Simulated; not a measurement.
# O_i (6-fold void) (−1) in a 72-atom cell of SiO2 (P3_221)

Aim: the structure, spin and electronic states of O_i (6-fold void) in SiO2 (P3_221) with charge −1. The model is a cell of 72 host atoms with 1 O put in.

Method: plane-wave PAW DFT, PBEsol; relaxation and single points of a defect supercell at fixed charge in a uniform background.

Most raw output is cut from this account.

## Step 1: Starting point

The cell holds 73 atoms: 24 Si and 49 O. Its edges and angles: a = 9.896 Å, b = 9.896 Å, c = 10.882 Å, α = 90.0°, β = 90.0°, γ = 120.0°. It derives from SiO2 (space group P3_221). Nearest the centre at fractional (0.463, 0.173, 0.405): O73 at 0.00 Å, O9 at 2.18 Å, Si3 at 2.18 Å, O17 at 2.19 Å, O40 at 2.19 Å, O23 at 2.19 Å, O7 at 2.37 Å, O43 at 2.63 Å. The cell carries charge −1.

Screening for the image-charge correction: ε∞ = (2.49, 2.49, 2.52), ε0 = (4.62, 4.62, 4.85), from a response run on this crystal (DFPT, PBEsol) at that run's own cell.

The cell's shortest repeat is 9.9 Å.

The run is spin-polarised, with the moment locked to 1 μB.

## Step 2: Relaxation, PBEsol

Each atom starts 0.05 Å or so off its site in a random direction. Forces are taken at one point at (¼, ¼, ¼). The cell holds 1 electron more than the neutral one, with a uniform background that keeps it neutral on the whole. The electron count is odd, so at least one spin is unpaired; this run locks the moment at 1 μB.

qm1_M1.relax/input.yaml

```yaml
crystal:
  lattice:
    - [9.89597334, 0.0, 0.0]
    - [-4.94798667, 8.57016431, 0.0]
    - [0.0, 0.0, 10.88247842]
  atoms:
    - { symbol: Si, position: [0.0, 0.23518716, 0.16666667] }
    - { symbol: Si, position: [0.26481284, 0.26481284, 0.0] }
    - { symbol: Si, position: [0.23518716, 0.0, 0.33333333] }
    - { symbol: O, position: [0.0728039, 0.36653248, 0.27390324] }
    - { symbol: O, position: [0.29372858, 0.4271961, 0.44056991] }
    - { symbol: O, position: [0.13346752, 0.20627142, 0.10723658] }
    - { symbol: O, position: [0.20627142, 0.13346752, 0.39276342] }
    - { symbol: O, position: [0.4271961, 0.29372858, 0.05943009] }
    - { symbol: O, position: [0.36653248, 0.0728039, 0.22609676] }
    - { symbol: Si, position: [0.0, 0.23518716, 0.66666667] }
    - { symbol: Si, position: [0.26481284, 0.26481284, 0.5] }
    - { symbol: Si, position: [0.23518716, 0.0, 0.83333333] }
    - { symbol: O, position: [0.0728039, 0.36653248, 0.77390324] }
    - { symbol: O, position: [0.29372858, 0.4271961, 0.94056991] }
    - { symbol: O, position: [0.13346752, 0.20627142, 0.60723658] }
    - { symbol: O, position: [0.20627142, 0.13346752, 0.89276342] }
    - { symbol: O, position: [0.4271961, 0.29372858, 0.55943009] }
    - { symbol: O, position: [0.36653248, 0.0728039, 0.72609676] }
    - { symbol: Si, position: [0.0, 0.73518716, 0.16666667] }
    - { symbol: Si, position: [0.26481284, 0.76481284, 0.0] }
    - { symbol: Si, position: [0.23518716, 0.5, 0.33333333] }
    - { symbol: O, position: [0.0728039, 0.86653248, 0.27390324] }
    - { symbol: O, position: [0.29372858, 0.9271961, 0.44056991] }
    - { symbol: O, position: [0.13346752, 0.70627142, 0.10723658] }
    - { symbol: O, position: [0.20627142, 0.63346752, 0.39276342] }
    - { symbol: O, position: [0.4271961, 0.79372858, 0.05943009] }
    - { symbol: O, position: [0.36653248, 0.5728039, 0.22609676] }
    - { symbol: Si, position: [0.0, 0.73518716, 0.66666667] }
    - { symbol: Si, position: [0.26481284, 0.76481284, 0.5] }
    - { symbol: Si, position: [0.23518716, 0.5, 0.83333333] }
    - { symbol: O, position: [0.0728039, 0.86653248, 0.77390324] }
    - { symbol: O, position: [0.29372858, 0.9271961, 0.94056991] }
    - { symbol: O, position: [0.13346752, 0.70627142, 0.60723658] }
    - { symbol: O, position: [0.20627142, 0.63346752, 0.89276342] }
    - { symbol: O, position: [0.4271961, 0.79372858, 0.55943009] }
    - { symbol: O, position: [0.36653248, 0.5728039, 0.72609676] }
    - { symbol: Si, position: [0.5, 0.23518716, 0.16666667] }
    - { symbol: Si, position: [0.76481284, 0.26481284, 0.0] }
    - { symbol: Si, position: [0.73518716, 0.0, 0.33333333] }
    - { symbol: O, position: [0.5728039, 0.36653248, 0.27390324] }
    - { symbol: O, position: [0.79372858, 0.4271961, 0.44056991] }
    - { symbol: O, position: [0.63346752, 0.20627142, 0.10723658] }
    - { symbol: O, position: [0.70627142, 0.13346752, 0.39276342] }
    - { symbol: O, position: [0.9271961, 0.29372858, 0.05943009] }
    - { symbol: O, position: [0.86653248, 0.0728039, 0.22609676] }
    - { symbol: Si, position: [0.5, 0.23518716, 0.66666667] }
    - { symbol: Si, position: [0.76481284, 0.26481284, 0.5] }
    - { symbol: Si, position: [0.73518716, 0.0, 0.83333333] }
    - { symbol: O, position: [0.5728039, 0.36653248, 0.77390324] }
    - { symbol: O, position: [0.79372858, 0.4271961, 0.94056991] }
    - { symbol: O, position: [0.63346752, 0.20627142, 0.60723658] }
    - { symbol: O, position: [0.70627142, 0.13346752, 0.89276342] }
    - { symbol: O, position: [0.9271961, 0.29372858, 0.55943009] }
    - { symbol: O, position: [0.86653248, 0.0728039, 0.72609676] }
    - { symbol: Si, position: [0.5, 0.73518716, 0.16666667] }
    - { symbol: Si, position: [0.76481284, 0.76481284, 0.0] }
    - { symbol: Si, position: [0.73518716, 0.5, 0.33333333] }
    - { symbol: O, position: [0.5728039, 0.86653248, 0.27390324] }
    - { symbol: O, position: [0.79372858, 0.9271961, 0.44056991] }
    - { symbol: O, position: [0.63346752, 0.70627142, 0.10723658] }
    - { symbol: O, position: [0.70627142, 0.63346752, 0.39276342] }
    - { symbol: O, position: [0.9271961, 0.79372858, 0.05943009] }
    - { symbol: O, position: [0.86653248, 0.5728039, 0.22609676] }
    - { symbol: Si, position: [0.5, 0.73518716, 0.66666667] }
    - { symbol: Si, position: [0.76481284, 0.76481284, 0.5] }
    - { symbol: Si, position: [0.73518716, 0.5, 0.83333333] }
    - { symbol: O, position: [0.5728039, 0.86653248, 0.77390324] }
    - { symbol: O, position: [0.79372858, 0.9271961, 0.94056991] }
    - { symbol: O, position: [0.63346752, 0.70627142, 0.60723658] }
    - { symbol: O, position: [0.70627142, 0.63346752, 0.89276342] }
    - { symbol: O, position: [0.9271961, 0.79372858, 0.55943009] }
    - { symbol: O, position: [0.86653248, 0.5728039, 0.72609676] }
    - { symbol: O, position: [0.462931, 0.173328, 0.405135] }
  host:
    repeats: [2, 2, 2]
    atoms:
      - { symbol: Si, position: [0.0, 0.47037431, 0.33333333] }
      - { symbol: Si, position: [0.52962569, 0.52962569, 0.0] }
      # ... 7 more atoms of the perfect host
total_charge: -1
basis:
  ecutwfc: 420
  xc_grid: 2
hamiltonian:
  xc: pbesol
kpoints:
  mp_grid: { grid: [1, 1, 1], shift: [0.25, 0.25, 0.25] }
magnetization:
  spin_polarized: true
  initial_magnetization: 1
  spin_locking: { lock_magnetization: hard }
scf:
  occupations: { method: fixed }
  max_iter: 60
output:
  forces: true
  charged_corrections:
    epsilon: [2.49, 2.49, 2.52]
    static_epsilon: [4.62, 4.62, 4.85]
    defect_position: [0.462931, 0.173328, 0.405135]
relax:
  f_tol: 0.02
  max_steps: 80
  random_displacement: { amplitude: 0.05, seed: 2744 }
checkpoint:
  write: "../qm1_M1.relax.run"
  compress: false
  write_wavefunctions: true
  write_every: 100000
```

Started as:

```
$ dft run input.yaml --threads 8 --pin off --max-ram 22609MiB --backend cpu --events-out ev --progress --plain --runs-dir out
```

Run time: 6.4 min. Hardware: 8 threads of Arm Neoverse V2, shared host; peak memory 2.8 GiB; 35 min of CPU time.

Relaxation path:

```
step  energy less that of the first step (eV)  largest force component (eV/Å)
   1                                   0.0000                          4.6254
   2                                  -2.9167                          3.7601
   3                                  -5.0708                          1.5839
   4                                  -5.6133                          0.5777
   5                                  -5.6838                          0.3628
   6                                  -5.7439                          0.4634
   7                                  -5.8219                          0.4260
   8                                  -5.8580                          0.5120
   9                                  -5.9320                          0.3646
  10                                  -5.9937                          0.3417
  11                                  -6.0721                          0.2050
  12                                  -6.1312                          0.2976
  13                                  -6.2164                          0.4163
  14                                  -6.2747                          0.7581
  15                                  -6.3532                          0.3654
  16                                  -6.3699                          0.2471
  17                                  -6.3722                          0.1640
  18                                  -6.3737                          0.0210
  19                                  -6.3737                          0.0217
  20                                  -6.3738                          0.0063
```

The atoms that moved most (Å, from the sites as typed, ahead of the random displacement, the mean shift of all atoms taken out):

```
atom      dx      dy      dz  length
 O73   0.252  -0.888  -1.263   1.564
  O9  -0.881   0.104  -0.532   1.035
 O23  -0.227  -0.017   0.229   0.323
 O22   0.149  -0.142   0.143   0.251
  O6  -0.051   0.223  -0.073   0.240
Si37  -0.133  -0.143   0.067   0.207
  O8   0.080   0.172  -0.035   0.193
 O42  -0.127  -0.127  -0.014   0.181
```

The largest force component ends at 0.0063 eV/Å, within the tolerance of 0.02 eV/Å. The energy fell by 6.37 eV, counted from the randomly displaced start.

Neighbours of O73 at the end:

```
atom  distance (Å)
 Si3         1.708
Si37         1.825
  O9         2.007
 O23         2.436
 O42         2.524
 O40         2.562
 O43         2.804
  O7         2.864
```

Among the atoms that came to bonding distance: Si3–O73 1.71 Å (from 2.18); Si37–O73 1.83 Å (from 2.65).

## Step 3: Single point

The relaxed structure is kept and the sampling changed to a 2×2×2 shifted mesh. This run also reports how far each state near the gap is spread, and the spin density at the nuclei.

The sampling is now a 2×2×2 shifted mesh.

qm1_M1.point/input.yaml

```yaml
crystal:
  checkpoint: "../qm1_M1.relax.run"
  host: checkpoint
total_charge: -1
basis:
  ecutwfc: 420
  xc_grid: 2
hamiltonian:
  xc: pbesol
kpoints:
  mp_grid: { grid: [2, 2, 2], shift: [0.5, 0.5, 0.5] }
magnetization:
  spin_polarized: true
  initial_magnetization: 1
  spin_locking: { lock_magnetization: hard }
scf:
  occupations: { method: fermi_dirac, width: 0.01 }
  max_iter: 60
output:
  forces: true
  eigenvalues: true
  charged_corrections:
    epsilon: [2.49, 2.49, 2.52]
    static_epsilon: [4.62, 4.62, 4.85]
    defect_position: [0.462931, 0.173328, 0.405135]
  eigenstates: { localisation: true }
  populations: true
  efg: {}
checkpoint:
  read: "../qm1_M1.relax.run"
  write: "../qm1_M1.point.run"
  compress: false
  write_wavefunctions: false
  write_every: 100000
```

It took 96 s on 8 threads; peak memory 8.1 GiB; 11 min of CPU time.

Under PBEsol at a 2×2×2 shifted mesh the largest force component on this structure is 0.01 eV/Å.

States next to the filling edge at the first k-point, on the run's own zero (eigenstates.tsv). The participation number counts the atoms that a state is spread over, of 73; bands count from 0.

```
spin  band  energy (eV)  occupation  participation  largest share on  share
down   189        2.329        1.00           23.0                O8   0.12
down   190        2.415        1.00           10.6               O23   0.22
down   191        2.461        1.00           17.7               O42   0.14
down   192        2.685        1.00            7.4                O8   0.31
down   193        2.838        1.00            8.2               O23   0.23
down   194        3.070        1.00            3.6               O73   0.42
down   195        4.849        0.00            2.5               O73   0.47
down   196        8.934        0.00           66.1               O69   0.02
down   197        9.557        0.00           49.9               O13   0.03
down   198        9.694        0.00           47.5               O49   0.04
down   199        9.797        0.00           65.5               O61   0.02
  up   190        2.396        1.00           17.5               O23   0.16
  up   191        2.409        1.00           23.4               O23   0.10
  up   192        2.629        1.00            7.3                O8   0.32
  up   193        2.688        1.00            6.6                O9   0.26
  up   194        2.822        1.00            8.1               O73   0.22
  up   195        3.348        1.00            2.9               O73   0.42
  up   196        8.928        0.00           66.3               O68   0.02
  up   197        9.553        0.00           50.0               O13   0.03
  up   198        9.686        0.00           48.0               O49   0.04
  up   199        9.793        0.00           65.7               O61   0.02
  up   200       10.224        0.00           51.6               O45   0.03
```

Under PBEsol at the first k-point of a 2×2×2 shifted mesh, the highest filled state is spin up, spread over 3 of 73 atoms, and the lowest empty one, 1.50 eV above it, is spin down, spread over 2 of 73 atoms.

Valence electrons by atom (Löwdin), nearest atoms first, with the excess over far atoms of the same element, which can also hold differences between inequivalent host sites (the log counts sites from 0):

```
atom  distance from the centre (Å)  electrons  excess
 O73                          1.57      6.570  -0.207
 Si3                          2.11      2.307   0.066
 O40                          2.21      6.776  -0.002
 O17                          2.23      6.777   0.000
 O23                          2.32      6.781   0.003
  O7                          2.35      6.779   0.001
Si37                          2.56      2.307   0.066
 O51                          2.68      6.777  -0.001
```

The largest moments in the atoms' spheres: O73 0.41, O9 0.38, O6 0.02, O43 0.01, O8 0.01, O23 0.01 μB.

Isotropic hyperfine couplings from the contact spin densities (Fermi contact term with core polarisation, no dipolar part), the largest:

```
atom  isotope  distance from the centre (Å)  contact spin density (e/Å³)  A (MHz)
Si37     29Si                          2.56                       -0.283     37.3
 Si3     29Si                          2.11                       -0.270     35.6
  O6      17O                          4.83                        0.117    -10.5
  O9      17O                          2.92                       0.0947     -8.5
 O73      17O                          1.57                       0.0760     -6.8
 O43      17O                          2.76                       0.0672     -6.0
 O42      17O                          3.55                      -0.0338      3.0
 O40      17O                          2.21                      -0.0235      2.1
  O7      17O                          2.35                      -0.0215      1.9
 O22      17O                          3.76                      -0.0144      1.3
```

## Step 4: A variation

The first relaxation is repeated from another random start, with a change in its input.

qm1_M1.try0/input.yaml

```yaml
crystal:
  lattice:
    - [9.89597334, 0.0, 0.0]
    - [-4.94798667, 8.57016431, 0.0]
    - [0.0, 0.0, 10.88247842]
  atoms:
    - { symbol: Si, position: [0.0, 0.23518716, 0.16666667] }
    - { symbol: Si, position: [0.26481284, 0.26481284, 0.0] }
    - { symbol: Si, position: [0.23518716, 0.0, 0.33333333] }
[... 3 atom lines left out ...]
    - { symbol: O, position: [0.20627142, 0.13346752, 0.39276342] }
[... 1 atom line left out ...]
    - { symbol: O, position: [0.36653248, 0.0728039, 0.22609676] }
[... 1 atom line left out ...]
    - { symbol: Si, position: [0.26481284, 0.26481284, 0.5] }
[... 5 atom lines left out ...]
    - { symbol: O, position: [0.4271961, 0.29372858, 0.55943009] }
[... 5 atom lines left out ...]
    - { symbol: O, position: [0.29372858, 0.9271961, 0.44056991] }
[... 13 atom lines left out ...]
    - { symbol: Si, position: [0.5, 0.23518716, 0.16666667] }
[... 2 atom lines left out ...]
    - { symbol: O, position: [0.5728039, 0.36653248, 0.27390324] }
[... 2 atom lines left out ...]
    - { symbol: O, position: [0.70627142, 0.13346752, 0.39276342] }
[... 3 atom lines left out ...]
    - { symbol: Si, position: [0.76481284, 0.26481284, 0.5] }
[... 3 atom lines left out ...]
    - { symbol: O, position: [0.63346752, 0.20627142, 0.60723658] }
[... 21 atom lines left out ...]
    - { symbol: O, position: [0.462931, 0.173328, 0.405135] }
  host:
    repeats: [2, 2, 2]
    atoms:
      - { symbol: Si, position: [0.0, 0.47037431, 0.33333333] }
      - { symbol: Si, position: [0.52962569, 0.52962569, 0.0] }
      # ... 7 more atoms of the perfect host
total_charge: -1
basis:
  ecutwfc: 420
  xc_grid: 2
hamiltonian:
  xc: pbesol
kpoints:
  mp_grid: { grid: [1, 1, 1], shift: [0.25, 0.25, 0.25] }
magnetization:
  spin_polarized: true
  initial_magnetization: 1
  spin_locking: { lock_magnetization: hard }
scf:
  occupations: { method: gaussian, width: 0.2 }
  max_iter: 60
output:
  forces: true
  charged_corrections:
    epsilon: [2.49, 2.49, 2.52]
    static_epsilon: [4.62, 4.62, 4.85]
    defect_position: [0.462931, 0.173328, 0.405135]
relax:
  f_tol: 0.02
  max_steps: 40
  random_displacement: { amplitude: 0.05, seed: 2842 }
```

Wall time 4.4 min (8 threads); peak memory 2.7 GiB; 34 min of CPU time.

What was changed: wide smearing. The energy stays within 0.1 meV, so this change doesn't matter here.

## Step 5: Results

```yaml
charge: −1
total_moment: 1.00 μB, locked in the input
energy_gained_in_the_first_finished_relaxation_of_this_state_as_set_up: 6.37 eV, from the start as set up
largest_displacement_from_the_places_given_at_the_start: 1.56 Å
neighbours_of_o73: Si 1.71, Si 1.83, O 2.01, O 2.44, O 2.52, O 2.56 Å
highest_filled_state_at_the_first_k_point: spin up, spread over 3 of 73 atoms
lowest_empty_state_at_the_first_k_point: 1.50 eV above it, spin down, spread over 2 of 73 atoms
largest_moment_in_an_atom_s_sphere: 0.41 μB on O73; 1 other comes within a tenth of that
largest_contact_hyperfine_coupling: 37 MHz (29Si, Si37)
```

At charge −1 the cell relaxes by 6.37 eV from its start (a figure that depends in part on that start) in its first finished relaxation; after the last one (PBEsol) atoms stand up to 1.56 Å from the places given at the start; at the first k-point the highest filled state is spread over 3 of 73 atoms and the lowest empty one lies 1.50 eV above it. The energy fell by 6.374 eV from the randomly displaced start; against the sites as typed, O73 ends farthest off, by 1.56 Å, once the mean shift is taken out. O73 ends 1.57 Å from where it was put, so the defect's name tells the start alone. What this leaves open: PBEsol makes the gap too small and tends to spread out bound carriers.

[Logs are printed without paths, hosts, clocks, repeated set-up lines and the standing remarks that a program may print on its own settings, such as how far it seeks lower states.]

[Hosts, paths, dates, database ids (printed as entryN), source tags and the programs' standing remarks are cut or masked in the printed files.]

[A defect's name tells the site on which it was built; relaxed atoms can leave that site.]

[For some hosts the program warned that the k-mesh of the response run may be too coarse for force constants and the static dielectric constant; such warnings are not shown here.]
